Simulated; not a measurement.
# HfS3 (layers cut from the bulk crystal): the gap up the ladder of methods, part 2 of 2

Wanted: a ladder of band gaps for HfS3 (layers cut from the bulk crystal), cheapest first.

Density functionals, hybrids and G0W0, plane waves, PAW. Known limits of the many-body steps: not at the basis limit; coarse mesh for a sheet; no spin-orbit coupling.

So far. Step 4 (HSE06 on the 2×4×1 mesh): The gap stands +1.00 eV against PBEsol. Step 5 (PBE0 on the 2×4×1 mesh): The gap stands +1.70 eV against PBEsol.

In doubt: masses and optical values from hybrid runs of this build are listed as unsure (step 7), which bears on the screening that GW takes from such a start.

### 6. G0W0@PBEsol, 4×4×1 mesh, 421 empty bands, screening to 45 eV, PAW set soft_1 files

Now the one-shot GW correction: screening in the RPA, then the self-energy of the levels asked for. This step takes PAW set soft_1 files.

This step: G0W0 on PBEsol, plane waves, PAW; PAW set soft_1.

Input file input.yaml:

```yaml
crystal:
  lattice:
    - [4.9917651798, 0.0, 0.0]
    - [0.0, 3.5386691292, 0.0]
    - [0.0, 0.0, 34.8]
  atoms:
    - { symbol: S, position: [0.4648247669, 0.75, 0.4163416915] }
    - { symbol: S, position: [0.8839803999, 0.75, 0.4163493427] }
    - { symbol: Hf, position: [0.6743789987, 0.25, 0.4605706274] }
    - { symbol: S, position: [0.1743810998, 0.25, 0.4861492344] }
    - { symbol: S, position: [0.6743778502, 0.75, 0.5138507656] }
    - { symbol: Hf, position: [0.1743799513, 0.75, 0.5394293726] }
    - { symbol: S, position: [0.9647785501, 0.25, 0.5836506573] }
    - { symbol: S, position: [0.3839341831, 0.25, 0.5836583085] }
  periodic: [true, true, false]
kpoints:
  mp_grid: { grid: [4, 4, 1] }
hamiltonian:
  xc: pbesol
  pseudopotentials: { kind: paw, paw: { folder: soft_1 }, xc_functional: pbe }
scf:
  occupations: { method: fixed }
  convergence: { dr2_threshold: 1.0e-10 }
gw:
  n_empty_bands: 421
  ecut_chi: 45.0
  qp_bands: [v2, c2]
  qp_kpoints: band_edges
  screening: { model: contour_deformation }
```

Launch:

```console
> dft run input.yaml --threads 4 --pin off --max-ram 17510MiB --backend cpu --events-out ev --progress --plain --runs-dir out
```

Numbers of over 12 decimals in the logs are rounded to 6 here.

Log:

```text
[...]
Crystal: 8 atoms, lattice volume = 614.714 Å³
Basis set: ecut = 420 eV, 12035 PW (Γ)
Bands: 53, of which v1, the nominal top of the filled ones, is band 44 counted from 1 (43 counted from 0)
Symmetry: 4 space group operations
[...]
k-points: 9 of 16
[...]
6    43     -6.0731   -18.6522     2.2174   -16.1935  0.7458    -6.3161    -6.3144  root
[...]
7    43     -6.8299   -17.9429     2.2675   -15.3849  0.7358    -7.1230    -7.1204  root
     7    44     -6.8298   -17.9428     2.2674   -15.3849  0.7358    -7.1228    -7.1202  root
     7    45     -4.5373   -10.3645    -3.3990   -14.7674  0.7499    -3.4929    -3.5335  root
     7    46     -4.5373   -10.3645    -3.3990   -14.7674  0.7499    -3.4929    -3.5335  root
[key lines of the parts left out:]
SCF converged after 12 iterations
Free energy (F): -36516.851588 eV
Fermi energy:    -5.815950 eV
```

The job ended after 2.1 min (4 threads of Intel Xeon 6975P-C (Granite Rapids), shared host; peak memory 4 GiB).

Numbers from this step:

```
bands summed                                 : 465
plane waves in the screening matrix          : 409
G0W0 gap on the mesh                         : 1.949 eV
k of the valence top                         : 0.25, 0, 0
k of the conduction bottom                   : 0, 0, 0
starting gap on the mesh                     : 0.8720 eV
least direct G0W0 gap on the computed points : 2.003 eV
```

The gap on the mesh goes from 0.87 eV to 1.95 eV, a correction of +1.08 eV. The program marks an edge row as in doubt. Between the two edge states, bare exchange in place of the xc potential would open the gap by 7.05 eV, and correlation takes back 5.97 eV.

### 7. G0W0@HSE06, 4×4×1 mesh, 195 empty bands, screening to 27 eV, PAW set soft_1 files

The same correction from a different start measures what one shot leaves open. Bands and cutoff are not those of the step before, so part of the change comes from them.

This step: G0W0 on HSE06, plane waves, PAW; PAW set soft_1.

Edit input.yaml of step 6 so:

```diff
@@ -18,10 +18,9 @@
 hamiltonian:
-  xc: pbesol
-  pseudopotentials: { kind: paw, paw: { folder: soft_1 }, xc_functional: pbe }
+  xc: hse06
+  pseudopotentials: { kind: paw, paw: { folder: soft_1 } }
 scf:
   occupations: { method: fixed }
-  convergence: { dr2_threshold: 1.0e-10 }
 gw:
-  n_empty_bands: 421
-  ecut_chi: 45.0
+  n_empty_bands: 195
+  ecut_chi: 27.0
   qp_bands: [v2, c2]
```

Log:

```text
[...]
Crystal: 8 atoms, lattice volume = 614.714 Å³
Basis set: ecut = 420 eV, 12035 PW (Γ)
Bands: 53, of which v1, the nominal top of the filled ones, is band 44 counted from 1 (43 counted from 0)
Symmetry: 4 space group operations
[...]
k-points: 9 of 16
[...]
SCF iter   8: F=-36866.053864 eV  HF=-36866.053889 eV  |F-HF|=2.48e-5  |Δ(HF+E_count)|=   5.22e-5  Δρ=5.52e-5  dr2=2.95e-5  ethr=2.13e-7  ⟨swp⟩=3.1  Hψ=1278  notcnv=0
[...]
3    45     -4.2467    -9.3563    -3.4074   -13.7138  0.8114    -3.2829    -3.2967  root
     3    46     -3.6944    -9.7650    -3.5438   -14.2870  0.8069    -2.7005    -2.7162  root
     6    43     -6.7568   -18.6945     2.2631   -16.7044  0.8000    -6.4848    -6.4839  root
     6    44     -6.7566   -18.6945     2.2630   -16.7044  0.8000    -6.4847    -6.4837  root
     6    45     -4.2432   -10.0403    -2.9188   -14.0493  0.8055    -3.1343    -3.1530  root
     6    46     -4.2429   -10.0405    -2.9187   -14.0495  0.8055    -3.1339    -3.1527  root
[key lines of the parts left out:]
Free energy (F): -36870.391279 eV
Fermi energy:    -6.480315 eV
```

The job ended after 9.9 min (4 threads; peak memory 13 GiB; 38 min of CPU time).

This step gave:

```yaml
bands_summed: 239
plane_waves_in_the_screening_matrix: 207
g0w0_gap_on_the_mesh: 2.476 eV
k_of_the_valence_top: 0.25, 0, 0
k_of_the_conduction_bottom: 0, 0, 0
starting_gap_on_the_mesh: 1.875 eV
least_direct_g0w0_gap_on_the_computed_points: 2.521 eV
```

Against the run with 4×4×1 mesh, 421 empty bands, screening to 45 eV, PAW set soft_1 files on PBEsol, the gap moves by +0.53 eV, while the start moved by +1.00 eV.

### 8. All levels together

Times are wall times on 4 threads of Intel Xeon 6975P-C (Granite Rapids), shared host, good to a factor of about two. G0W0 rows are gaps on the mesh, lowered by the amount that the mesh misses the start's edges, a rough step that assumes the same correction there, and left as they are where G0W0 moved an edge. Each GW time includes its own self-consistent start, and the row with a band path holds that path's cost.

| level | mesh | empty bands, cutoff | gap (eV) | least direct gap (eV) | time |
| --- | --- | --- | --- | --- | --- |
| PBEsol | 4×6×1 | - | 0.85 | 0.94 | 9.7 s |
| PBEsol+SOC | 6×8×1 | - | 0.86 | 0.93 | 2.5 min |
| HSE06 | 2×4×1 | - | 1.85 | 1.97 | 2.8 min |
| PBE0 | 2×4×1 | - | 2.56 | 2.69 | 2.4 min |
| G0W0@PBEsol | 4×4×1 | 421, 45 eV | 1.93 | - | 2.1 min |
| G0W0@HSE06 | 4×4×1 | 195, 27 eV | 2.45 | - | 9.9 min |

### 9. Results

- PBEsol: 0.85 eV
- PBEsol+SOC: 0.86 eV
- HSE06: 1.85 eV
- PBE0: 2.56 eV
- G0W0@PBEsol: 1.93 eV (465 bands)
- G0W0@HSE06: 2.45 eV (239 bands)
- how G0W0 is read: gap on the mesh, lowered by the amount that the mesh misses the start's edges, a rough step that assumes the same correction there
- known limits: not at the basis limit; coarse mesh for a sheet; no spin-orbit coupling

The lowest rung within 0.25 eV of G0W0@PBEsol is HSE06 (1.85 eV), though that yardstick moves with the start of G0W0. Of the functionals, HSE06 lies nearest G0W0@PBEsol (−0.08 eV). The G0W0 values span 0.52 eV over their starting points, which themselves span 1.00 eV; the highest and lowest are at different counts of bands, so the spread is not like for like. PBE0 lies 0.71 eV above HSE06, from the long-range exchange that HSE06 screens away. Spin-orbit coupling changes the gap by about a hundredth of an eV at most, on unlike meshes. The G0W0 rows differ in bands and cutoff, so their differences hold a basis part of either sign. Bands and cutoff are finite, so the gap is not at the basis limit. The miss can reach some tenths of an eV and take either sign; the mesh is an error of its own. Mesh or cutoff lie under what a gap needs, so these runs test behaviour and cost; their gaps are not to be quoted. The mesh in the plane is coarse for a sheet; gap and any exciton binding can still move on denser ones. The program marks a band-edge row as in doubt, so the gap is less sure than its digits.

[Paths, hosts, dates, memory and timing lines, banners, echoed tables and standing remarks are left out of the program output.]

[Logs are printed without paths, hosts, clocks, repeated set-up lines and the standing remarks that a program may print on its own settings, such as how far it seeks lower states.]

[Runs of the session that timed out or met a known fault of the program may be left out.]

[Cells called generated may have been cut or substituted from an entry of the Crystallography Open Database or the Materials Project.]

[Hosts, paths, dates, database ids (printed as entryN), source tags and the programs' standing remarks are cut or masked in the printed files.]
